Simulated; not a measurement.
# Zn: decay constant κ against energy, fitted and tested on a withheld row

System: Zn, 4 Zn in the cell, space group P6_3/mmc. Built on the (1 0 2) plane. Cell as run: a = 6.766, b = 2.665, c = 4.616 Å, angles 90.0, 133.0, 90.0°, 4 atoms. From the study “Sharvin conductance of Zn (P6_3/mmc)”.

Method: plane-wave DFT, PBE, PAW files; ballistic transport by layer matching (Landauer), zero bias. Settings shared by all rows: cutoff 420 eV, 8×15×12 k-mesh, Fermi-Dirac occupations, smearing width 0.05 eV, plane (1, 0, 2) Miller indices of the conventional cell, current along its normal, least span asked of the mesh across the current 80 Å. The program's warnings: symmetry narrowed by mesh.

Slowest decaying state at some of the energies solved, at one transverse wavevector; energies from the Fermi level. k parallel (0, 0); listed up to 1.500000 Å⁻¹.

Computed values, one withheld:

```
energy (eV)  decay constant κ (Å⁻¹)
      -0.27                 0.06202
     -0.198                 0.06428
     -0.162                 0.06511
      -0.09                 0.06624
     -0.018                 0.06668
      0.018                 0.06664
       0.09                       ?
      0.162                 0.06484
      0.198                 0.06396
       0.27                 0.06164
```

**Question.** Choose a law, fit it, and give the withheld decay constant κ (energy = 0.09 eV).

**Law.** In the two-band (Franz) model the evanescent state joins a valence and a conduction edge, with κ² ∝ (E − E_v)(E_c − E), a parabola in energy. In symbols, κ² = c0 + c1 E + c2 E², with decay constant κ in Å⁻¹.

**Fit.** Least squares on 9 rows gives c0 = 0.0044469, c1 = -1.0228e-4 and c2 = -0.008552.

```csv
energy (eV),κ²,computed,fit,computed − fit
-0.27,0.00385,0.06202,0.062057,-0.000037
-0.198,0.00413,0.06428,0.064280,0.000000
-0.162,0.00424,0.06511,0.065108,0.000002
-0.09,0.00439,0.06624,0.066233,0.000007
-0.018,0.00445,0.06668,0.066678,0.000002
0.018,0.00444,0.06664,0.066650,-0.000010
0.162,0.00420,0.06484,0.064853,-0.000013
0.198,0.00409,0.06396,0.063964,-0.000004
0.27,0.00380,0.06164,0.061610,0.000030
```

The parabola vanishes at -0.727 and 0.715 eV, the two band edges that this loop joins in the model, and peaks at -0.00598 eV with κ = 0.0667 Å⁻¹.

**Prediction.** At energy = 0.09 eV, the fit gives κ² = 0.00437, so the law predicts 0.066094 Å⁻¹. The computed value is 0.06608 Å⁻¹, 0.000014 below the prediction (under 0.1 % of it). The row lies between fitted rows, so this is an interpolation.

Cost of the run (SCF and transmission, PBE, Zn, 4 atoms, k-mesh 8×15×12, cutoff 420 eV): 6.4 min of wall time on 4 threads of Arm Neoverse V1, shared host.

[Logs are printed without paths, hosts, clocks, repeated set-up lines and the standing remarks that a program may print on its own settings, such as how far it seeks lower states.]

[Hosts, paths, dates, database ids (printed as entryN), source tags and the programs' standing remarks are cut or masked in the printed files.]
